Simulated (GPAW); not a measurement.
## Optical response of BaF2 (Frankdicksonite)

Aim: the dielectric function of BaF2 (Frankdicksonite), and the optical constants that follow from it.

Method: DFT, PBE, plane-wave PAW (GPAW data sets), scalar-relativistic, RPA, optical limit, in GPAW 26.7.0.

**1. Set-up**

The structure is cubic, space group Fm-3m (No. 225). The conventional cell has a = 6.200 Å, b = 6.200 Å, c = 6.200 Å, α = 90.00°, β = 90.00°, γ = 90.00°. Ba has 8 F at 2.68 Å nearest. F has 4 Ba at 2.68 Å nearest. Farther neighbours and most contacts between anions are not listed.

As a file:

```xyz
3
Lattice="0.0000 3.1000 3.1000 3.1000 0.0000 3.1000 3.1000 3.1000 0.0000" Properties=species:S:1:pos:R:3 pbc="T T T"
Ba    0.0000    0.0000    0.0000
F     4.6501    4.6501    4.6501
F     1.5500    1.5500    1.5500
```

**2. Bands for the response**

The response needs many more empty bands than the density does.

This step: DFT, PBE, plane-wave PAW (GPAW data sets), scalar-relativistic, bands at fixed density (GPAW 26.7.0).

File nscf.py:

```python
from ase.dft.bandgap import bandgap
from gpaw import GPAW, FermiDirac

calc = GPAW('gs.gpw').fixed_density(kpts={'size': (9, 9, 9), 'gamma': True}, nbands=52, convergence={'bands': 46},
                                    occupations=FermiDirac(0.001), txt='nscf.txt')
print('gap (eV)', bandgap(calc, output=None)[0])
print('direct gap (eV)', bandgap(calc, direct=True, output=None)[0])
print('top band over the Fermi level (eV)', min(calc.get_eigenvalues(kpt=k)[45] for k in range(len(calc.get_ibz_k_points()))) - calc.get_fermi_level())
calc.write('full.gpw', mode='all')
```

Started as:

```sh
> OMP_NUM_THREADS=1 python nscf.py
```

Numbers of over 12 decimals in the logs are rounded to 6 here.

What it wrote:

```text
Diagonalizing LCAO Hamiltonian
Converting LCAO to pw mode
convergence criteria:
- Maximum integral of absolute [eigenst]ate change: 4e-08 eV^2 / valence electron
maximum number of iterations: 150

SCF iterations
|iter     |      energy | eigst |  dens |
|iter:   1||             | +3.71 |       |
|iter:   2||             | +2.44 |       |
|iter:   3||             | +1.50 |       |
|iter:   4||             | +0.32 |       |
|iter:   5||             | -0.77 |       |
|iter:   6||             | -1.85 |       |
|iter:   7||             | -2.78 |       |
|iter:   8||             | -3.79 |       |
|iter:   9||             | -4.52 |       |
|iter:  10||             | -4.96 |       |
|iter:  11||             | -5.24 |       |
|iter:  12||             | -5.38 |       |
|iter:  13||             | -6.20 |       |
|iter:  14||             | -6.80 |       |
|iter:  15||             | -7.07 |       |
|iter:  16||             | -7.21 |       |
|iter:  17||             | -7.36 |       |
|iter:  18||             | -7.57c|       |
SCF steps: 18
  __  _  _
 | _ |_)|_||  |
 |__||  | ||/\| - 26.7.0

Versions:
  Python: 3.12.14
  ASE:    3.29.0
  Numpy:  2.5.5
  Scipy:  1.18.1
  Libxc:  7.0.0

Input parameters:
  mode=PW(ecut=550.0),
  convergence={'bands': 46},
  gpts=array([24, 24, 24]),
  kpts=MonkhorstPack(size=(9, 9, 9), gamma=True),
  maxiter=150,
  nbands=52,
  occupations=Occupations(name='fermi-dirac', width=0.001, fixmagmom=False),
  parallel={},
  xc=XC(name='PBE')

--- standard output ---
gap (eV) 6.778602
direct gap (eV) 6.865469
top band over the Fermi level (eV) 35.079457
```

It took 90 s on 1 thread of Arm Neoverse V1, shared host; peak memory 0.22 GiB.

Numbers from this step:

| Property | Result |
| --- | --- |
| gap on the k-mesh | 6.779 eV |
| direct gap on the mesh | 6.865 eV |

**3. Dielectric function, RPA**

Transitions between filled and empty bands, summed over the zone, give the optical response, so mesh, band count and broadening shape it.

The induced potential is part of this response.

This step: DFT, PBE, plane-wave PAW (GPAW data sets), scalar-relativistic, RPA, optical limit (GPAW 26.7.0).

File df.py:

```python
from gpaw.response.df import DielectricFunction

df = DielectricFunction('full.gpw', frequencies={'type': 'nonlinear', 'domega0': 0.03, 'omega2': 8},
                        ecut=70,
                        eta=0.12,
                        nbands=46,
                        txt='df.txt')
for direction in ['x']:
    df.get_dielectric_function(xc='RPA', direction=direction, filename=f'df_{direction}.csv')
```

Started as:

```sh
> OMP_NUM_THREADS=1 python df.py
```

What it wrote:

```text
Using integrator: PointIntegrator
NonLinearFrequencyDescriptor(from 0.000 to 62.602 eV, 493 points)
Nonperiodic BCs:  [False False False]
Using integrator: PointIntegrator
NonLinearFrequencyDescriptor(from 0.000 to 62.602 eV, 493 points)
Nonperiodic BCs:  [False False False]

Calculating chi0 body with:
    Ground state adapter containing:
    Number of spins: 1
    Number of kpoints: 729
    Number of irreducible kpoints: 35
    Number of completely occupied states: 12
    Number of partially occupied states: 12

    Linear response parametrization:
    q_c: [0.0, 0.0, 0.0]
    Number of frequency points: 493
    Planewave cutoff: 70.0
    Number of bands: 46
    Number of planewaves: 65
    Broadening (eta): 0.12

Integrating chi0 body.

Symmetries of q_c:
    Direct symmetries (Uq -> q): 48
    Indirect symmetries (TUq -> q): 0
In total 48 allowed symmetries.

35 groups of equivalent kpoints. 95.198903% reduction.

Integral kind: spectral function

Calculating chi0 optical extensions with:
    Ground state adapter containing:
    Number of spins: 1
    Number of kpoints: 729
    Number of irreducible kpoints: 35
    Number of completely occupied states: 12
    Number of partially occupied states: 12

    Linear response parametrization:
    Number of frequency points: 493
    Planewave cutoff: 70.0
    Number of bands: 46
    Number of planewaves: 65
    Broadening (eta): 0.12
Integrating chi0 head and wings.

Symmetries of q_c:
    Direct symmetries (Uq -> q): 48
    Indirect symmetries (TUq -> q): 0
In total 48 allowed symmetries.

35 groups of equivalent kpoints. 95.198903% reduction.

Integral kind: spectral function wings
```

Elapsed: 13 s, on 1 thread; peak memory 0.32 GiB.

This step gave:

* electronic dielectric constant ε∞, mean over x, y and z (by symmetry where fewer were run): 2.251
* main peak of Im epsilon, first axis: 9.796 eV

Some rows of df_x.csv (energy; Re and Im without local fields; Re and Im with them):

```text
0.000000, 2.473705, -0.000000, 2.250696, -0.000000
0.429336, 2.475503, 0.001008, 2.252230, 0.000859
0.878195, 2.481273, 0.002084, 2.257149, 0.001778
1.347938, 2.491710, 0.003263, 2.266055, 0.002785
1.840057, 2.507767, 0.004591, 2.279766, 0.003923
2.356191, 2.530758, 0.006138, 2.299427, 0.005253
2.898142, 2.562566, 0.008009, 2.326677, 0.006869
3.467895, 2.605983, 0.010378, 2.363966, 0.008926
4.067647, 2.665373, 0.013556, 2.415141, 0.011703
4.699832, 2.748068, 0.018156, 2.486714, 0.015754
5.367152, 2.867854, 0.025634, 2.591005, 0.022396
6.072622, 3.056462, 0.040849, 2.756619, 0.036060
6.819608, 3.428733, 0.128719, 3.088104, 0.116831
7.611886, 3.880124, 0.582486, 3.482231, 0.527892
8.453705, 3.871449, 1.046823, 3.436961, 0.941430
9.349861, 4.746761, 2.633174, 4.284437, 2.454557
10.305790, 1.988449, 3.683090, 1.726575, 3.277253
11.327680, 1.105905, 1.685600, 0.827543, 1.541963
12.422601, 0.501865, 1.489262, 0.240244, 1.471469
13.598673, 1.699585, 0.427863, 1.178157, 0.398043
```

The Im ε, E ∥ x has structure finer than the step of the table below, so its rows give means over 0.5 eV, whole bins alone (the curve runs from 0 to 14.0 eV). Peaks (eV: height): 9.82: 3.82, 11.87: 2.48.

Values under the direct gap are tails of Lorentzian lines. Im ε, E ∥ x against photon energy; means over each step:

| photon energy (eV) | Im ε, E ∥ x |
| --- | --- |
| 0.5 | 0.00100 |
| 1.0 | 0.00204 |
| 1.5 | 0.00313 |
| 2.0 | 0.00432 |
| 2.5 | 0.00567 |
| 3.0 | 0.00722 |
| 3.5 | 0.00908 |
| 4.0 | 0.0114 |
| 4.5 | 0.0144 |
| 5.0 | 0.0184 |
| 5.5 | 0.0244 |
| 6.0 | 0.0345 |
| 6.5 | 0.0602 |
| 7.0 | 0.222 |
| 7.5 | 0.452 |
| 8.0 | 0.788 |
| 8.5 | 1.01 |
| 9.0 | 1.60 |
| 9.5 | 3.13 |
| 10.0 | 3.35 |
| 10.5 | 3.03 |
| 11.0 | 2.05 |
| 11.5 | 1.63 |
| 12.0 | 2.19 |
| 12.5 | 1.34 |
| 13.0 | 0.599 |
| 13.5 | 0.376 |

Re ε, E ∥ x against photon energy:

| photon energy (eV) | Re ε, E ∥ x |
| --- | --- |
| 0.0 | 2.25 |
| 0.5 | 2.25 |
| 1.0 | 2.26 |
| 1.5 | 2.27 |
| 2.0 | 2.29 |
| 2.5 | 2.31 |
| 3.0 | 2.33 |
| 3.5 | 2.37 |
| 4.0 | 2.41 |
| 4.5 | 2.46 |
| 5.0 | 2.53 |
| 5.5 | 2.62 |
| 6.0 | 2.74 |
| 6.5 | 2.91 |
| 7.0 | 3.21 |
| 7.5 | 3.40 |
| 8.0 | 3.46 |
| 8.5 | 3.51 |
| 9.0 | 3.89 |
| 9.5 | 4.06 |
| 10.0 | 1.71 |
| 10.5 | 1.11 |
| 11.0 | 0.645 |
| 11.5 | 1.30 |
| 12.0 | 0.558 |
| 12.5 | 0.191 |
| 13.0 | 0.428 |
| 13.5 | 1.09 |

The Im ε, E ∥ x has structure finer than the step of the table below, so its rows give means over 0.5 eV, whole bins alone (the curve runs from 0 to 14.0 eV). Peaks (eV: height): without local fields 9.82: 4.25, 11.87: 2.76; with local fields 9.82: 3.82, 11.87: 2.48.

Values under the direct gap are tails of Lorentzian lines. Im ε, E ∥ x against photon energy; means over each step:

| photon energy (eV) | without local fields | with local fields |
| --- | --- | --- |
| 0.5 | 0.00118 | 0.00100 |
| 1.0 | 0.00239 | 0.00204 |
| 1.5 | 0.00367 | 0.00313 |
| 2.0 | 0.00506 | 0.00432 |
| 2.5 | 0.00662 | 0.00567 |
| 3.0 | 0.00841 | 0.00722 |
| 3.5 | 0.0105 | 0.00908 |
| 4.0 | 0.0132 | 0.0114 |
| 4.5 | 0.0166 | 0.0144 |
| 5.0 | 0.0212 | 0.0184 |
| 5.5 | 0.0279 | 0.0244 |
| 6.0 | 0.0391 | 0.0345 |
| 6.5 | 0.0673 | 0.0602 |
| 7.0 | 0.242 | 0.222 |
| 7.5 | 0.497 | 0.452 |
| 8.0 | 0.869 | 0.788 |
| 8.5 | 1.14 | 1.01 |
| 9.0 | 1.81 | 1.60 |
| 9.5 | 3.39 | 3.13 |
| 10.0 | 3.70 | 3.35 |
| 10.5 | 3.35 | 3.03 |
| 11.0 | 2.24 | 2.05 |
| 11.5 | 1.88 | 1.63 |
| 12.0 | 2.34 | 2.19 |
| 12.5 | 1.35 | 1.34 |
| 13.0 | 0.625 | 0.599 |
| 13.5 | 0.404 | 0.376 |

The reflectivity at normal incidence, E ∥ x has structure finer than the step of the table below, so its rows give means over 0.5 eV, whole bins alone (the curve runs from 0 to 14.0 eV). Peaks (eV: height): 9.82: 19.4, 10.45: 18.3, 12.10: 17.0.

Reflectivity at normal incidence, E ∥ x against photon energy; means over each step:

| photon energy (eV) | reflectivity at normal incidence, E ∥ x (%) |
| --- | --- |
| 0.5 | 4.01 |
| 1.0 | 4.04 |
| 1.5 | 4.09 |
| 2.0 | 4.15 |
| 2.5 | 4.24 |
| 3.0 | 4.35 |
| 3.5 | 4.50 |
| 4.0 | 4.68 |
| 4.5 | 4.91 |
| 5.0 | 5.20 |
| 5.5 | 5.57 |
| 6.0 | 6.08 |
| 6.5 | 6.85 |
| 7.0 | 8.01 |
| 7.5 | 8.94 |
| 8.0 | 9.73 |
| 8.5 | 10.6 |
| 9.0 | 13.0 |
| 9.5 | 17.7 |
| 10.0 | 17.6 |
| 10.5 | 17.9 |
| 11.0 | 14.0 |
| 11.5 | 8.88 |
| 12.0 | 15.6 |
| 12.5 | 14.7 |
| 13.0 | 6.50 |
| 13.5 | 0.981 |

The loss function −Im 1/ε at q → 0, E ∥ x has structure finer than the step of the table below, so its rows give means over 0.5 eV, whole bins alone (the curve runs from 0 to 14.0 eV). Peaks (eV: height): 11.33: 0.503, 12.92: 1.15.

Values under the direct gap are tails of Lorentzian lines. Loss function −Im 1/ε at q → 0, E ∥ x against energy loss; means over each step:

| energy loss (eV) | loss function −Im 1/ε at q → 0, E ∥ x |
| --- | --- |
| 0.5 | 2.0e-4 |
| 1.0 | 4.0e-4 |
| 1.5 | 6.1e-4 |
| 2.0 | 8.3e-4 |
| 2.5 | 0.00106 |
| 3.0 | 0.00133 |
| 3.5 | 0.00162 |
| 4.0 | 0.00196 |
| 4.5 | 0.00236 |
| 5.0 | 0.00287 |
| 5.5 | 0.00355 |
| 6.0 | 0.00458 |
| 6.5 | 0.00699 |
| 7.0 | 0.0214 |
| 7.5 | 0.0385 |
| 8.0 | 0.0621 |
| 8.5 | 0.0724 |
| 9.0 | 0.0875 |
| 9.5 | 0.125 |
| 10.0 | 0.223 |
| 10.5 | 0.289 |
| 11.0 | 0.441 |
| 11.5 | 0.399 |
| 12.0 | 0.420 |
| 12.5 | 0.755 |
| 13.0 | 0.985 |
| 13.5 | 0.310 |

At chosen wavelengths:

| wavelength (nm) | n | k | R (%) | 1/α |
| --- | --- | --- | --- | --- |
| 1064 | 1.50 | 0.001 | 4.1 | 107 µm |
| 800 | 1.51 | 0.001 | 4.1 | 59 µm |
| 633 | 1.51 | 0.001 | 4.1 | 36 µm |
| 532 | 1.52 | 0.002 | 4.2 | 25 µm |
| 450 | 1.52 | 0.002 | 4.3 | 17 µm |
| 308 | 1.55 | 0.004 | 4.7 | 6.6 µm |
| 248 | 1.59 | 0.006 | 5.2 | 3.4 µm |

Below the direct gap, k and the depth come from the tails of the Lorentzian lines, not from transitions.

**4. What came out**

| Item | Value |
| --- | --- |
| electronic dielectric constant ε∞, mean over x, y and z (by symmetry where fewer were run) (RPA) | 2.25 |
| main peak of Im epsilon, first axis | 9.80 eV |

At this level (PBE, RPA) BaF2 has ε∞ = 2.25 and n = 1.50 at 1550 nm, and Im ε peaks at 9.8 eV. On the mesh the gap is 6.78 eV and the least direct gap 6.87 eV, so on this mesh the band edges lie at different points. Local fields change the static value along x from 2.47 to 2.25 (-9 %). Distinct maxima of Im ε, read by a parabola through the highest points, lie at 9.80 eV (3.8), 10.35 eV (3.3) and 11.88 eV (2.5). Excitons and phonon-assisted transitions are missing; PBE gaps are as a rule too small, which pulls the onset down and ε∞ up. Spin-orbit coupling is left out although heavy atoms are present. The sum runs over mesh points, so small or evenly spaced maxima can still be ripples of the mesh. In this version of GPAW the matrix elements of the optical limit are incomplete, which can lower ε − 1 by up to a tenth where first-row anions or d states rule, and shift it by more in d metals.

[Machine, clock and banner lines and Python warnings are left out of the logs.]

[Logs are printed without paths, hosts, clocks, repeated set-up lines and the standing remarks that a program may print on its own settings, such as how far it seeks lower states.]

[Hosts, paths, dates, database ids (printed as entryN), source tags and the programs' standing remarks are cut or masked in the printed files.]
